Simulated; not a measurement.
# Pb_Mg in MgO (Fm-3m), charge −1, part 2 of 2

One charge state (−1) of a substitutional impurity in MgO (Fm-3m), run in a cell of 54 host atoms with 1 Mg taken out and 1 Pb put in.

Plane-wave PAW DFT, r2SCAN; relaxation and single points of a defect supercell at fixed charge in a uniform background.

So far: Set-up; Relaxation, r2SCAN.

## Step 3: Single point

Level of this step: plane-wave PAW DFT, r2SCAN; single point of a charged defect supercell on the structure relaxed with r2SCAN; PAW set soft_1.

The relaxed structure is kept and the sampling changed to a 2×2×2 shifted mesh. This run also reports how far each state near the gap is spread, and the spin density at the nuclei.

The sampling is now a 2×2×2 shifted mesh.

The input, qm1_M1.point/input.yaml:

```yaml
crystal:
  checkpoint: "../qm1_M1.relax.run"
  host: checkpoint
total_charge: -1
basis:
  ecutwfc: 500
  xc_grid: 2
hamiltonian:
  xc: r2scan
  pseudopotentials: { kind: paw, paw: { folder: soft_1 } }
kpoints:
  mp_grid: { grid: [2, 2, 2], shift: [0.5, 0.5, 0.5] }
magnetization:
  spin_polarized: true
  initial_magnetization: 1
  spin_locking: { lock_magnetization: hard }
scf:
  occupations: { method: fermi_dirac, width: 0.01 }
  max_iter: 60
output:
  forces: true
  eigenvalues: true
  charged_corrections:
    epsilon: 3.24
    static_epsilon: 10.37
    defect_position: [0.666667, 0.666667, 0.333333]
  eigenstates: { localisation: true }
  populations: true
  efg: {}
  band_densities: [{ bands: [v1, v1] }, { bands: [c1, c1] }]
  write_density: true
  write_potential: true
  volumetric_format: npy
  elf: true
checkpoint:
  read: "../qm1_M1.relax.run"
  write: "../qm1_M1.point.run"
  compress: false
  write_wavefunctions: false
  write_every: 100000
```

Run with:

```console
$ dft run input.yaml --threads 4 --pin off --max-ram 7536MiB --backend cpu --events-out ev --progress --plain --runs-dir out
```

Numbers of over 12 decimals in the logs are rounded to 6 here.

The program printed:

```text
[...]
crystal.checkpoint: the structure is that of <dir>, a `relax` run, at its step 10: its result, under r2scan at a charge of -1 e; 54 atoms read, 0 with a starting moment; crystal.structure_sha256 for this input is
Pb: output.efg is read without spin–orbit coupling, which moves field gradients at and beside such atoms by some per cent and up to a factor of two; PAW files take it under magnetization.noncollinear and magnetization.spin_orbit
[...]
Crystal: 54 atoms, lattice volume = 502.776 Å³
Basis set: ecut = 500 eV, 12675 PW (Γ), exchange–correlation on 144×144×144 points (8 copies of the dense FFT grid, shifted against one another)
Bands: 273, of which v1, the nominal top of the filled ones, is band 219 counted from 1 (218 counted from 0)
Symmetry: 1 space group operations
[...]
k-points: 4 of 8 (time reversal used)
[...]
Stability of the state it starts from, as read at its close in the collinear treatment: not read, because the mixer in use, unlike msr1, does not test its closes by its own steps (another_mixer); its run was given moments
Starting moments: Σ|m| = 1 μB on 54 of 54 sites; this step starts from the density that it was given
[...]
SCF iter  10: F=-77428.933015 eV  HF=-77428.933015 eV  |F-HF|=8.44e-10  |Δ(HF+E_count)|=   2.75e-8  Δρ=9.03e-7 (↑9.03e-7 ↓8.78e-7)  dr2=1.05e-8  dr2_τ=1.93e-10  dr2_m=1.29e-10  M=1.000 μB ∫|m|=1.103 μB  ethr=1.60e-11  ⟨swp⟩=8.0  Hψ=11170  notcnv=0
SCF 1 converged in 10 iterations: F = -77428.933015 eV  dr2 = 1.05e-8
[...]
this state was not tested for a lower state beside it, because the mixer in use, unlike msr1, does not test its closes by its own steps (another_mixer; see scf.mixing.algorithm and scf.lower_state_search)
SCF converged after 10 iterations
Magnetization: 1.0000 μB (219.0000 up, 218.0000 down)
Absolute magnetization: 1.1068 μB (∫|ρ↑−ρ↓|, with the PAW one-centre terms)
[...]
Per-site moments (μB) at R_I (Å): [(0.000793187, 0.783135), (0.00307678, 0.855313), (0.000566404, 0.864815), [... 51 left out ...]
Free energy (F): -77428.933015 eV
[...]
Internal energy: -77428.933015 eV  (E = F + TS)
E sigma→0 (E₀):  -77428.933015 eV
Fermi energy:    14.283441 (↑ 14.412328, ↓ 12.647144) eV
[...]
--- Forces (eV/Å), atoms counted from 1 ---
  atom   1  Mg    -0.00200178     0.00048230    -0.03328783
  atom   2  O      0.00220951    -0.00454210    -0.00165064
  [... 25 atoms left out ...]
  atom  28  O      0.06232316     0.05654456    -0.20484986
  [... 3 atoms left out ...]
  atom  32  O      0.06173346    -0.20265973     0.06039912
  atom  33  Mg    -0.03285244     0.07197519     0.06746399
  atom  34  O      0.20329321    -0.05971385    -0.06351593
  [... 4 atoms left out ...]
  atom  39  Mg    -0.06927254     0.03810011    -0.06833521
  [... 4 atoms left out ...]
  atom  44  O     -0.20640217     0.06701515     0.05714560
  [... 1 atom left out ...]
  atom  46  O     -0.06407899     0.20452487    -0.05658937
  [... 2 atoms left out ...]
  atom  49  Mg     0.07408538     0.06383835    -0.03365258
  atom  50  O     -0.05945702    -0.05769372     0.20702468
  atom  51  Pb     0.00493779    -0.00544896    -0.00575909
  [... 3 atoms left out ...]
  max |Σ_I F_I| component: 1.68e-2 eV/Å
--- PAW observables at the nuclei: V_zz in 10²¹ V/m², potentials from the cell's mean, atoms counted from 1 ---
  [... 54 lines on atoms farther from the defect left out ...]
  atom  28  O  V_zz =    -3.100431   η = 0.2233   by run symmetry: allowed
            electrostatic potential = -625.763578 V   contact ρ = 2154.931579 e/Å³   contact ρ_s (e/Å³): all electrons +0.904450, valence +0.959681
  [... 6 lines on atoms farther from the defect left out ...]
  atom  32  O  V_zz =    -3.089560   η = 0.2254   by run symmetry: allowed
[...]
atom  33  Mg V_zz =    +0.395964   η = 0.6842   by run symmetry: allowed
[...]
atom  34  O  V_zz =    -3.078104   η = 0.2316   by run symmetry: allowed
[...]
atom  39  Mg V_zz =    +0.395162   η = 0.6728   by run symmetry: allowed
[...]
atom  44  O  V_zz =    -3.086772   η = 0.2274   by run symmetry: allowed
[...]
atom  46  O  V_zz =    -3.093707   η = 0.2289   by run symmetry: allowed
[...]
atom  49  Mg V_zz =    +0.397048   η = 0.6451   by run symmetry: allowed
[...]
atom  50  O  V_zz =    -3.098083   η = 0.2270   by run symmetry: allowed
[...]
atom  51  Pb V_zz =   -98.893427   η = 0.0004   by run symmetry: allowed
[...]
--- Charged-cell corrections in eV (Makov–Payne, q = -1.000 e, ε = 3.240 of the electrons, 10.370 with the ions) ---
[...]
E_corr1          = +0.807157  (monopole, q²α_M/2εL)
  F Makov-Payne    = n/a  (the rows are of the electrons' constant alone; dft place-levels tells what screens the charge)
[...]
--- Band table (eV; the first three rows and the last of 8) ---
[...]
[... further k-points left out ...]
--- Löwdin populations: 54 sites ---
  site symbol       q [e]    m [muB]
     0     Mg      8.4346     0.0014
     1      O      7.4323     0.0024
  [... 25 atoms left out ...]
    27      O      7.3361     0.0432
  [... 3 atoms left out ...]
    31      O      7.3360     0.0430
    32     Mg      8.4383     0.0094
    33      O      7.3356     0.0428
  [... 4 atoms left out ...]
    38     Mg      8.4382     0.0094
  [... 4 atoms left out ...]
    43      O      7.3359     0.0428
  [... 1 atom left out ...]
    45      O      7.3358     0.0431
  [... 2 atoms left out ...]
    48     Mg      8.4381     0.0093
    49      O      7.3359     0.0433
    50     Pb     13.8791     0.5495
  [... 3 atoms left out ...]
  spilling = 0.008591 (of n_electrons = 437.000000)
--- Band densities, each state counted as filled ---
  window                                       electrons  max residual (eV)  cut levels
  bands: [v1, v1]                    1.000000 + 1.000000             4.6e-4           0
  bands: [c1, c1]                    1.000000 + 1.000000             4.1e-4           0
```

Elapsed: 2.4 min, on 4 threads of Arm Neoverse V2, shared host; peak memory 3.9 GiB.

The column dr2 measures how far the density is from self-consistency, as an energy; F and HF (Harris–Foulkes) agree once it is small.

Under r2SCAN at a 2×2×2 shifted mesh the largest force component on this structure is 0.21 eV/Å, so it isn't at rest in these settings.

States next to the filling edge at the first k-point, on the run's own zero (eigenstates.tsv). The participation number counts the atoms that a state is spread over, of 54; bands count from 0.

```
spin  band  energy (eV)  occupation  participation  largest share on  share
down   212        7.867        1.00           18.6               O50   0.08
down   213        8.122        1.00           12.8               O44   0.14
down   214        8.124        1.00           12.8               O28   0.13
down   215        8.224        1.00           22.0               O34   0.09
down   216        8.225        1.00           21.8               O28   0.09
down   217       10.593        1.00            7.2              Pb51   0.28
down   218       14.492        0.00           47.5              Pb51   0.06
down   219       15.201        0.00           17.7              Pb51   0.19
down   220       15.424        0.00           10.7              Pb51   0.25
down   221       15.428        0.00           10.7              Pb51   0.25
down   222       16.491        0.00           49.7               O26   0.03
  up   213        8.048        1.00           12.9               O44   0.14
  up   214        8.050        1.00           12.8               O28   0.13
  up   215        8.180        1.00           25.0               O34   0.07
  up   216        8.181        1.00           24.9               O28   0.07
  up   217       10.315        1.00            7.6              Pb51   0.25
  up   218       13.811        1.00           12.5              Pb51   0.23
  up   219       14.750        0.00           50.0              Pb51   0.05
  up   220       15.269        0.00           10.3              Pb51   0.25
  up   221       15.274        0.00           10.3              Pb51   0.25
  up   222       16.423        0.00           48.4               O26   0.03
  up   223       16.851        0.00           46.6               O26   0.04
```

Under r2SCAN at the first k-point of a 2×2×2 shifted mesh, the highest filled state is spin up, spread over 12 of 54 atoms, and the lowest empty one, 0.68 eV above it, is spin down, spread over 48 of 54 atoms.

Valence electrons by atom (Löwdin), nearest atoms first, with the excess over far atoms of the same element, which can also hold differences between inequivalent host sites (the log counts sites from 0):

```csv
atom,distance from the centre (Å),electrons,excess
Pb51,0.00,13.879,-
O32,2.36,7.336,-0.096
O44,2.36,7.336,-0.096
O34,2.36,7.336,-0.096
O50,2.36,7.336,-0.096
O28,2.36,7.336,-0.096
O46,2.37,7.336,-0.096
Mg33,2.97,8.438,0.001
```

The largest moments in the atoms' spheres: Pb51 0.07, O50 0.05, O28 0.05, O46 0.05, O32 0.05, O44 0.05 μB.

Isotropic hyperfine couplings from the contact spin densities (Fermi contact term with core polarisation, no dipolar part), the largest:

| atom | isotope | distance from the centre (Å) | contact spin density (e/Å³) | A (MHz) |
| --- | --- | --- | --- | --- |
| Pb51 | 207Pb | 0.00 | -17.6 | -2472.4 |
| O28 | 17O | 2.36 | 0.904 | -81.2 |
| O50 | 17O | 2.36 | 0.904 | -81.2 |
| O46 | 17O | 2.37 | 0.897 | -80.6 |
| O32 | 17O | 2.36 | 0.897 | -80.6 |
| O44 | 17O | 2.36 | 0.892 | -80.1 |
| O34 | 17O | 2.36 | 0.890 | -80.0 |
| O52 | 17O | 3.65 | 0.502 | -45.1 |
| O26 | 17O | 3.64 | 0.498 | -44.7 |
| Mg15 | 25Mg | 2.97 | 0.244 | -9.9 |

Spin density in the ac plane at fractional y = 0.667, through the centre, with atoms of Mg and Pb within 0.45 Å of it.

Values in e/Å³, 13 rows by 16 columns, each cell a mean:
```
 0.000  0.000  0.000  0.000  0.000  0.000  0.000  0.000  0.000  0.000  0.001  0.001  0.000  0.000  0.000  0.000
 0.000  0.000  0.000  0.000  0.000  0.000  0.000  0.000  0.000  0.000  0.000  0.000  0.000  0.000  0.000  0.000
 0.000  0.000  0.000  0.000  0.000  0.000  0.000  0.000  0.000  0.000  0.000  0.000  0.000  0.000  0.000  0.000
 0.000  0.000  0.000  0.000  0.000  0.000  0.000  0.000  0.000  0.000  0.002  0.000  0.000  0.000  0.000  0.000
 0.000  0.000  0.000  0.000  0.000  0.000  0.000  0.000  0.000  0.002  0.001  0.000  0.000  0.000  0.000  0.000
 0.000  0.000  0.000  0.000  0.000  0.000  0.000  0.000  0.001  0.007  0.018  0.015  0.005  0.000  0.000  0.000
 0.000  0.000  0.000  0.000  0.000  0.000  0.001  0.000 -0.001  0.007  0.040  0.057  0.032  0.009  0.001  0.000
 0.000  0.000  0.000  0.000  0.000  0.001  0.004  0.011  0.010 -0.002  0.014  0.058  0.076  0.037  0.010  0.001
 0.003  0.001  0.000  0.000  0.002  0.001  0.005  0.027  0.053  0.025  0.039  0.029  0.042  0.048  0.020  0.000
 0.001  0.000  0.000  0.000  0.000  0.000  0.002  0.017  0.050  0.081  0.040  0.006  0.000  0.013  0.010  0.003
 0.000  0.000  0.000  0.000  0.000  0.000  0.000  0.003  0.015  0.042  0.059  0.028  0.002 -0.001  0.000  0.001
 0.000  0.000  0.000  0.000  0.000  0.000  0.000  0.000  0.001  0.008  0.018  0.015  0.004  0.000  0.000  0.000
 0.000  0.000  0.000  0.000  0.000  0.000  0.000  0.000  0.000  0.000  0.000  0.002  0.001  0.000  0.000  0.000
```
Columns run along a (8.9 Å), rows up along c (8.9 Å). Atoms in or near the plane, at fractional coordinates: Mg at (0.01, 0.00), Mg at (0.00, 0.33), Mg at (0.00, 0.67), Mg at (0.33, 0.00), Mg at (0.33, 0.33), Mg at (0.33, 0.67), Mg at (0.67, 0.00), Pb at (0.67, 0.33), Mg at (0.67, 0.67).

Electrostatic potential energy in the ac plane at fractional y = 0.667, through the centre, with atoms of Mg and Pb within 0.45 Å of it. With pseudopotentials it is smooth inside the atoms' cores, unlike the true potential.

Ten even steps from '_' (-74 eV) to '@' (12 eV), each cell a mean:
```
__..**@@@@@@%%++____++%%@@@@@@**..__::##@@@@@@%%--
++==**@@@@@@@@%%**==**%%@@@@@@@@##++++%%@@@@@@@@%%
@@%%%%@@@@@@@@@@@@%%%%@@@@@@@@@@@@%%%%@@@@@@@@@@@@
@@@@@@@@@@@@@@@@@@@@@@@@@@@@@@@@@@@@@@@@@@@@@@@@@@
@@@@@@@@@@@@@@@@@@@@@@@@@@@@@@@@@@@@@@@@@@@@@@@@@@
%%@@@@@@@@@@##**##@@@@@@@@@@%%####%%@@@@@@@@%%####
--##@@@@@@%%++..::**@@@@@@@@##--..==%%@@@@@@%%==..
__--%%@@@@@@**..__..##@@@@@@%%::____++@@@@@@%%++__
__..**@@@@@@%%++..__++@@@@@@@@**..__--%%@@@@@@%%--
++++##@@@@@@@@%%**++##@@@@@@@@@@##++++%%@@@@@@@@%%
@@%%@@@@@@@@@@@@@@@@@@@@@@@@@@@@@@%%%%@@@@@@@@@@@@
@@@@@@@@@@@@@@@@@@@@@@@@@@@@@@@@@@@@@@@@@@@@@@@@@@
@@@@@@@@@@@@@@@@@@@@@@@@@@@@%%%%%%@@@@@@@@@@@@@@@@
%%@@@@@@@@@@%%####@@@@@@@@%%**++++##@@@@@@@@%%####
--##@@@@@@@@**::::**@@@@@@%%++++++++**@@@@@@%%==..
__--%%@@@@@@**..__..##@@@@@@**++**++++##@@@@%%++__
__..**@@@@@@%%++____++%%@@@@%%++++++++++%%@@@@##--
++++##@@@@@@@@%%**==**%%@@@@@@##++++++++%%@@@@@@%%
@@%%@@@@@@@@@@@@@@%%%%@@@@@@@@@@%%##**##@@@@@@@@@@
@@@@@@@@@@@@@@@@@@@@@@@@@@@@@@@@@@@@@@@@@@@@@@@@@@
@@@@@@@@@@@@@@@@@@@@@@@@@@@@@@@@@@@@@@@@@@@@@@@@@@
%%@@@@@@@@@@%%####@@@@@@@@@@%%####%%@@@@@@@@@@%%##
--##@@@@@@@@**::::**@@@@@@@@##--..==%%@@@@@@%%++::
__--%%@@@@@@**..__..##@@@@@@%%::____==%%@@@@@@++__
```
Columns run along a (8.9 Å; values clipped at the 3rd and 97th percentile), rows up along c (8.9 Å). Atoms in or near the plane, at fractional coordinates: Mg at (0.01, 0.00), Mg at (0.00, 0.33), Mg at (0.00, 0.67), Mg at (0.33, 0.00), Mg at (0.33, 0.33), Mg at (0.33, 0.67), Mg at (0.67, 0.00), Pb at (0.67, 0.33), Mg at (0.67, 0.67).

Valence density in the ac plane at fractional y = 0.667, through the centre, with atoms of Mg and Pb within 0.45 Å of it. It is the smooth field of the valence electrons, not physical close to the nuclei.

Values in e/Å³, 13 rows by 16 columns, each cell a mean:
```
12  2  0  0  1  9  4  0  0  0  5  8  0  0  0  2
 0  0  0  0  0  0  0  0  0  0  0  0  0  0  0  0
 0  0  0  0  0  0  0  0  0  0  0  0  0  0  0  0
 5  0  0  0  5  9  1  0  0  1  9  2  0  0  0  7
16  2  0  0  3 16  4  0  0  1 13 11  0  0  0  7
 1  0  0  0  0  0  0  0  0  0  0  1  0  0  0  0
 0  0  0  0  0  0  0  0  0  0  0  0  0  0  0  0
 1  0  0  0  2  3  0  0  0  2  3  1  0  0  0  3
17  1  0  0  4 20  5  0  0  2  6  5  1  0  0 10
 4  1  0  0  0  3  2  0  0  0  2  3  1  0  0  1
 0  0  0  0  0  0  0  0  0  0  0  0  0  0  0  0
 0  0  0  0  1  0  0  0  0  0  1  0  0  0  0  0
12  1  0  0  5 16  2  0  0  2 16  6  0  0  0  9
```
Columns run along a (8.9 Å), rows up along c (8.9 Å). Atoms in or near the plane, at fractional coordinates: Mg at (0.01, 0.00), Mg at (0.00, 0.33), Mg at (0.00, 0.67), Mg at (0.33, 0.00), Mg at (0.33, 0.33), Mg at (0.33, 0.67), Mg at (0.67, 0.00), Pb at (0.67, 0.33), Mg at (0.67, 0.67).

From the caveats of place-levels on the r2SCAN run of this state at a 2×2×2 shifted mesh, each cut to its opening words:

- charge −1 (1 μB): a band-filling correction moves a carrier to the host's band edge, which changes its energy by -0.393 eV
- charge −1 (1 μB): its alignment with the host at atomic sites is doubtful: the cell is too small to show whether the defect's potential has decayed: take a larger one
- charge −1 (1 μB): flagged: stability check not made

## Step 4: Results

| Property | Result |
| --- | --- |
| charge | −1 |
| total moment | 1.00 μB, locked in the input |
| energy gained in the first finished relaxation of this state as set up | 4.52 eV, from the randomly displaced start |
| largest displacement from the ideal sites | 0.28 Å |
| neighbours of Pb51 | O 2.36, O 2.36, O 2.36, O 2.36, O 2.36, O 2.36 Å |
| move of Pb51 off its site | 0.00 Å |
| highest filled state at the first k-point | spin up, spread over 12 of 54 atoms |
| lowest empty state at the first k-point | 0.68 eV above it, spin down, spread over 48 of 54 atoms |

**Reading.** At charge −1 the cell relaxes by 4.52 eV from its start (a figure that depends in part on that start) in its first finished relaxation; after the last one (r2SCAN) atoms stand up to 0.28 Å from the ideal sites; at the first k-point the highest filled state is spread over 12 of 54 atoms and the lowest empty one lies 0.68 eV above it. place-levels (r2SCAN) holds charge −1 at 1 μB, and puts (0/−1) at 6.17 eV (with band filling) above the valence top, with a gap of 5.68 eV. The energy fell by 4.517 eV from the randomly displaced start; against the sites as typed, O50 ends farthest off, by 0.28 Å, once the mean shift is taken out. Against a neutral run at the same places, place-levels reads the difference in charge as narrow (0.97 Å where it is widest against the cell, wide from 1.26 Å); the carrier so read can be that of either run. Under r2SCAN at a 2×2×2 shifted mesh, the place-levels run that reads this state adds a band-filling term of -0.39 eV, which it does where it finds carriers beyond a band edge of the host. Keep in mind: the images are only 8.9 Å apart; r2SCAN makes the gap too small and tends to spread out bound carriers; spin–orbit coupling, which can matter with heavy atoms, is left out; force components of up to 0.21 eV/Å remain in a run at the final settings.

[Logs are printed without paths, hosts, clocks, repeated set-up lines and the standing remarks that a program may print on its own settings, such as how far it seeks lower states.]

[Hosts, paths, dates, database ids (printed as entryN), source tags and the programs' standing remarks are cut or masked in the printed files.]

[A defect's name tells the site on which it was built; relaxed atoms can leave that site.]

[For some hosts the program warned that the k-mesh of the response run may be too coarse for force constants and the static dielectric constant; such warnings are not shown here.]
